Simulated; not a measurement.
# Preparing YPO4 (I4_1/amd) as a host crystal, part 2 of 3

Aim: the runs on the perfect crystal YPO4 (I4_1/amd) that a defect calculation needs first.

Plane-wave PAW DFT, r2SCAN; relaxation of the host's cell and atoms (the session's first sound run).

So far: Set-up; Host cell relaxation; Primitive cell on a dense mesh; Self-consistent run.

## 5. Defect free supercell relaxed from its symmetric sites

This cell, the one that will hold the defects, is built from the relaxed host. Its coarser k-points can move the atoms a little, so it is relaxed from the symmetric sites, as the reference for the test of stability.

This step: plane-wave PAW DFT, r2SCAN; relaxation of the defect-free supercell from its symmetric sites.

File pristine.symmetric/input.yaml:

```yaml
crystal:
  lattice:
    - [0.0, 6.9044398412, 6.0247951915]
    - [6.9044398412, 0.0, 6.0247951915]
    - [6.9044398412, 6.9044398412, 0.0]
  atoms:
    - { symbol: "Y", position: [0.0, 0.0, 0.0] }
    - { symbol: "Y", position: [0.25, 0.25, 0.25] }
    - { symbol: "Y", position: [0.5, 0.5, 0.5] }
    - { symbol: "Y", position: [0.75, 0.75, 0.75] }
    - { symbol: "Y", position: [0.125, 0.625, 0.875] }
    - { symbol: "Y", position: [0.375, 0.875, 0.125] }
    - { symbol: "Y", position: [0.625, 0.125, 0.375] }
    - { symbol: "Y", position: [0.875, 0.375, 0.625] }
    - { symbol: P, position: [0.125, 0.625, 0.375] }
    - { symbol: P, position: [0.375, 0.875, 0.625] }
    - { symbol: P, position: [0.625, 0.125, 0.875] }
    - { symbol: P, position: [0.875, 0.375, 0.125] }
    - { symbol: P, position: [0.0, 0.0, 0.5] }
    - { symbol: P, position: [0.25, 0.25, 0.75] }
    - { symbol: P, position: [0.5, 0.5, 0.0] }
    - { symbol: P, position: [0.75, 0.75, 0.25] }
    - { symbol: O, position: [0.0830291793, 0.2576766671, 0.7423233329] }
    - { symbol: O, position: [0.3330291793, 0.5076766671, 0.9923233329] }
    - { symbol: O, position: [0.5830291793, 0.7576766671, 0.2423233329] }
    - { symbol: O, position: [0.8330291793, 0.0076766671, 0.4923233329] }
    - { symbol: O, position: [0.2080291793, 0.8826766671, 0.7919708207] }
    - { symbol: O, position: [0.4580291793, 0.1326766671, 0.0419708207] }
    - { symbol: O, position: [0.7080291793, 0.3826766671, 0.2919708207] }
    - { symbol: O, position: [0.9580291793, 0.6326766671, 0.5419708207] }
    - { symbol: O, position: [0.1326766671, 0.4580291793, 0.3673233329] }
    - { symbol: O, position: [0.3826766671, 0.7080291793, 0.6173233329] }
    - { symbol: O, position: [0.6326766671, 0.9580291793, 0.8673233329] }
    - { symbol: O, position: [0.8826766671, 0.2080291793, 0.1173233329] }
    - { symbol: O, position: [0.0076766671, 0.8330291793, 0.6669708207] }
    - { symbol: O, position: [0.2576766671, 0.0830291793, 0.9169708207] }
    - { symbol: O, position: [0.5076766671, 0.3330291793, 0.1669708207] }
    - { symbol: O, position: [0.7576766671, 0.5830291793, 0.4169708207] }
    - { symbol: O, position: [0.1669708207, 0.9923233329, 0.3330291793] }
    - { symbol: O, position: [0.4169708207, 0.2423233329, 0.5830291793] }
    - { symbol: O, position: [0.6669708207, 0.4923233329, 0.8330291793] }
    - { symbol: O, position: [0.9169708207, 0.7423233329, 0.0830291793] }
    - { symbol: O, position: [0.0419708207, 0.3673233329, 0.1326766671] }
    - { symbol: O, position: [0.2919708207, 0.6173233329, 0.3826766671] }
    - { symbol: O, position: [0.5419708207, 0.8673233329, 0.6326766671] }
    - { symbol: O, position: [0.7919708207, 0.1173233329, 0.8826766671] }
    - { symbol: O, position: [0.1173233329, 0.7919708207, 0.2080291793] }
    - { symbol: O, position: [0.3673233329, 0.0419708207, 0.4580291793] }
    - { symbol: O, position: [0.6173233329, 0.2919708207, 0.7080291793] }
    - { symbol: O, position: [0.8673233329, 0.5419708207, 0.9580291793] }
    - { symbol: O, position: [0.2423233329, 0.4169708207, 0.7576766671] }
    - { symbol: O, position: [0.4923233329, 0.6669708207, 0.0076766671] }
    - { symbol: O, position: [0.7423233329, 0.9169708207, 0.2576766671] }
    - { symbol: O, position: [0.9923233329, 0.1669708207, 0.5076766671] }
basis:
  ecutwfc: 500
  xc_grid: 2
hamiltonian:
  xc: r2scan
kpoints:
  mp_grid: { grid: [1, 1, 1] }
scf:
  occupations: { method: fermi_dirac, width: 0.01 }
  max_iter: 80
output:
  forces: true
relax:
  f_tol: 0.01
  max_steps: 60
  escape_saddle: false
checkpoint:
  write: "../pristine.symmetric.run"
  compress: false
  write_wavefunctions: false
  write_every: 100000
```

Command:

```sh
dft run input.yaml --threads 4 --pin off --max-ram 7536MiB --backend cpu --events-out ev --progress --plain --runs-dir out
```

Numbers of over 12 decimals in the logs are rounded to 6 here.

Log:

```text
[...]
Crystal: 48 atoms, lattice volume = 574.420 Å³
Basis set: ecut = 500 eV, 14653 PW (Γ), exchange–correlation on 144×144×144 points (8 copies of the dense FFT grid, shifted against one another)
Bands: 208, of which v1, the nominal top of the filled ones, is band 160 counted from 1 (159 counted from 0)
Symmetry: 64 space group operations
[...]
k-points: 1
[...]
SCF iter   1: F=—  HF=-55220.294029 eV  |F-HF|=—  |Δ(HF+E_count)|=         —  Δρ=9.00e-3  dr2=4.79e-1  dr2_τ=4.16e0  ethr=1.77e-3  ⟨swp⟩=7.0  Hψ=947  notcnv=0  defer=17
[...]
SCF iter   7: F=-55221.380718 eV  HF=-55221.380718 eV  |F-HF|=8.66e-9  |Δ(HF+E_count)|=   2.42e-7  Δρ=2.64e-6  dr2=4.46e-8  dr2_τ=3.59e-9  ethr=7.81e-10  ⟨swp⟩=4.0  Hψ=595  notcnv=0
SCF 1 converged in 7 iterations: F = -55221.380718 eV  dr2 = 4.46e-8
[...]
relax step   1: F+E_penalty+E_count = -55221.38071752 eV  Δ(F+E_penalty+E_count) = +0.000e0 eV  max|allowed force component| = 2.388e-2 eV/Å  Δτ_max = 0.0000 Å  (7 SCF iters, dr2 threshold 2.50e-6 eV, accepted)
[...]
relax step   2: F+E_penalty+E_count = -55221.38096617 eV  Δ(F+E_penalty+E_count) = -2.486e-4 eV  max|allowed force component| = 1.258e-2 eV/Å  Δτ_max = 0.0005 Å  (4 SCF iters, accepted)
SCF iter   1: F=—  HF=-55221.380930 eV  |F-HF|=—  |Δ(HF+E_count)|=         —  Δρ=1.02e-4  dr2=4.48e-5  dr2_τ=8.39e-4  ethr=1.88e-7  ⟨swp⟩=2.0  Hψ=380  notcnv=0  defer=20
[...]
SCF iter   5: F=-55221.381107 eV  HF=-55221.381107 eV  |F-HF|=1.08e-8  |Δ(HF+E_count)|=   8.04e-8  Δρ=3.30e-6  dr2=3.44e-8  dr2_τ=5.37e-9  ethr=3.13e-11  ⟨swp⟩=5.0  Hψ=615  notcnv=0
SCF 3 converged in 5 iterations: F = -55221.381107 eV  dr2 = 3.44e-8
relax step   3: F+E_penalty+E_count = -55221.38110686 eV  Δ(F+E_penalty+E_count) = -1.407e-4 eV  max|allowed force component| = 1.649e-4 eV/Å  Δτ_max = 0.0008 Å  (5 SCF iters, accepted)
[...]
SCF iter   2: F=-55221.381107 eV  HF=-55221.381107 eV  |F-HF|=1.75e-9  |Δ(HF+E_count)|=   1.45e-9  Δρ=1.42e-6  dr2=5.39e-9  dr2_τ=5.88e-10  ethr=1.07e-11  ⟨swp⟩=3.0  Hψ=512  notcnv=0
SCF 4 converged in 2 iterations: F = -55221.381107 eV  dr2 = 5.39e-9
SCF converged after 2 iterations
Free energy (F): -55221.381107 eV
[...]
Internal energy: -55221.381107 eV  (E = F + TS)
E sigma→0 (E₀):  -55221.381107 eV
Fermi energy:    9.698177 eV
[...]
--- Forces (eV/Å), atoms counted from 1 ---
  atom   1  Y     -0.00000000    -0.00000000    -0.00000000
  atom   2  Y     -0.00000000     0.00000000    -0.00000000
  atom   3  Y     -0.00000000    -0.00000000    -0.00000000
  atom   4  Y     -0.00000000     0.00000000    -0.00000000
  atom   5  Y     -0.00000000     0.00000000     0.00000000
  atom   6  Y     -0.00000000    -0.00000000     0.00000000
  atom   7  Y     -0.00000000    -0.00000000     0.00000000
  atom   8  Y     -0.00000000     0.00000000     0.00000000
  atom   9  P      0.00000000     0.00000000    -0.00000000
  atom  10  P      0.00000000    -0.00000000    -0.00000000
  atom  11  P      0.00000000     0.00000000    -0.00000000
  atom  12  P      0.00000000     0.00000000     0.00000000
  atom  13  P     -0.00000000    -0.00000000     0.00000000
  atom  14  P      0.00000000     0.00000000    -0.00000000
  atom  15  P      0.00000000     0.00000000     0.00000000
  atom  16  P      0.00000000    -0.00000000     0.00000000
  atom  17  O      0.00000000     0.00002892     0.00016190
  atom  18  O      0.00000000     0.00002892     0.00016190
  atom  19  O      0.00000000     0.00002892     0.00016190
  atom  20  O      0.00000000     0.00002892     0.00016190
  atom  21  O     -0.00002892     0.00000000     0.00016190
  atom  22  O     -0.00002892     0.00000000     0.00016190
  atom  23  O     -0.00002892     0.00000000     0.00016190
  atom  24  O     -0.00002892     0.00000000     0.00016190
  atom  25  O      0.00002892    -0.00000000     0.00016190
  atom  26  O      0.00002892    -0.00000000     0.00016190
  atom  27  O      0.00002892    -0.00000000     0.00016190
  atom  28  O      0.00002892    -0.00000000     0.00016190
  atom  29  O      0.00000000    -0.00002892     0.00016190
  atom  30  O      0.00000000    -0.00002892     0.00016190
  atom  31  O      0.00000000    -0.00002892     0.00016190
  atom  32  O      0.00000000    -0.00002892     0.00016190
  atom  33  O      0.00002892     0.00000000    -0.00016190
  atom  34  O      0.00002892    -0.00000000    -0.00016190
  atom  35  O      0.00002892    -0.00000000    -0.00016190
  atom  36  O      0.00002892    -0.00000000    -0.00016190
  atom  37  O      0.00000000    -0.00002892    -0.00016190
  atom  38  O      0.00000000    -0.00002892    -0.00016190
  atom  39  O      0.00000000    -0.00002892    -0.00016190
  atom  40  O      0.00000000    -0.00002892    -0.00016190
  atom  41  O      0.00000000     0.00002892    -0.00016190
  atom  42  O      0.00000000     0.00002892    -0.00016190
  atom  43  O      0.00000000     0.00002892    -0.00016190
  atom  44  O      0.00000000     0.00002892    -0.00016190
  atom  45  O     -0.00002892     0.00000000    -0.00016190
  atom  46  O     -0.00002892     0.00000000    -0.00016190
  atom  47  O     -0.00002892     0.00000000    -0.00016190
  atom  48  O     -0.00002892    -0.00000000    -0.00016190
  max |Σ_I F_I| component: 3.79e-19 eV/Å
--- Relaxed structure (3 steps of the walk, 3 accepted, 0 SCFs on fresh bases) ---
  F+E_penalty+E_count = -55221.38110686 eV   max|allowed force component| = 1.649e-4 eV/Å
  atoms:
    - { symbol: Y, position: [0, 0, 0] }
    - { symbol: Y, position: [0.25, 0.25, 0.25] }
    - { symbol: Y, position: [0.5, 0.5, 0.5] }
    - { symbol: Y, position: [0.75, 0.75, 0.75] }
    - { symbol: Y, position: [0.125, 0.625, 0.875] }
    - { symbol: Y, position: [0.375, 0.875, 0.125] }
    - { symbol: Y, position: [0.625, 0.125, 0.375] }
    - { symbol: Y, position: [0.875, 0.375, 0.625] }
    - { symbol: P, position: [0.125, 0.625, 0.375] }
    - { symbol: P, position: [0.375, 0.875, 0.625] }
    - { symbol: P, position: [0.625, 0.125, 0.875] }
    - { symbol: P, position: [0.875, 0.375, 0.125] }
    - { symbol: P, position: [0, 0, 0.5] }
    - { symbol: P, position: [0.25, 0.25, 0.75] }
    - { symbol: P, position: [0.5, 0.5, 0.0] }
    - { symbol: P, position: [0.75, 0.75, 0.25] }
    - { symbol: O, position: [0.083031, 0.257544, 0.742456] }
    - { symbol: O, position: [0.333031, 0.507544, 0.992456] }
    - { symbol: O, position: [0.583031, 0.757544, 0.242456] }
    - { symbol: O, position: [0.833031, 0.007544, 0.492456] }
    - { symbol: O, position: [0.208031, 0.882544, 0.791969] }
    - { symbol: O, position: [0.458031, 0.132544, 0.041969] }
    - { symbol: O, position: [0.708031, 0.382544, 0.291969] }
    - { symbol: O, position: [0.958031, 0.632544, 0.541969] }
    - { symbol: O, position: [0.132544, 0.458031, 0.367456] }
    - { symbol: O, position: [0.382544, 0.708031, 0.617456] }
    - { symbol: O, position: [0.632544, 0.958031, 0.867456] }
    - { symbol: O, position: [0.882544, 0.208031, 0.117456] }
    - { symbol: O, position: [0.007544, 0.833031, 0.666969] }
    - { symbol: O, position: [0.257544, 0.083031, 0.916969] }
    - { symbol: O, position: [0.507544, 0.333031, 0.166969] }
    - { symbol: O, position: [0.757544, 0.583031, 0.416969] }
    - { symbol: O, position: [0.166969, 0.992456, 0.333031] }
    - { symbol: O, position: [0.416969, 0.242456, 0.583031] }
    - { symbol: O, position: [0.666969, 0.492456, 0.833031] }
    - { symbol: O, position: [0.916969, 0.742456, 0.083031] }
    - { symbol: O, position: [0.041969, 0.367456, 0.132544] }
    - { symbol: O, position: [0.291969, 0.617456, 0.382544] }
    - { symbol: O, position: [0.541969, 0.867456, 0.632544] }
    - { symbol: O, position: [0.791969, 0.117456, 0.882544] }
    - { symbol: O, position: [0.117456, 0.791969, 0.208031] }
    - { symbol: O, position: [0.367456, 0.041969, 0.458031] }
    - { symbol: O, position: [0.617456, 0.291969, 0.708031] }
    - { symbol: O, position: [0.867456, 0.541969, 0.958031] }
    - { symbol: O, position: [0.242456, 0.416969, 0.757544] }
    - { symbol: O, position: [0.492456, 0.666969, 0.007544] }
    - { symbol: O, position: [0.742456, 0.916969, 0.257544] }
    - { symbol: O, position: [0.992456, 0.166969, 0.507544] }
```

Wall time 8.5 s (4 threads of Intel Xeon Platinum 8488C (Sapphire Rapids), shared host); peak memory 1.1 GiB.

No atom moved by 0.005 Å in the relaxation.

(Part 2 of 3 ends here.)

[Logs are printed without paths, hosts, clocks, repeated set-up lines and the standing remarks that a program may print on its own settings, such as how far it seeks lower states.]

[Hosts, paths, dates, database ids (printed as entryN), source tags and the programs' standing remarks are cut or masked in the printed files.]

[Runs of the host that timed out are not shown.]

[For some hosts the program warned that the k-mesh of the response run may be too coarse for force constants and the static dielectric constant; such warnings are not always shown.]
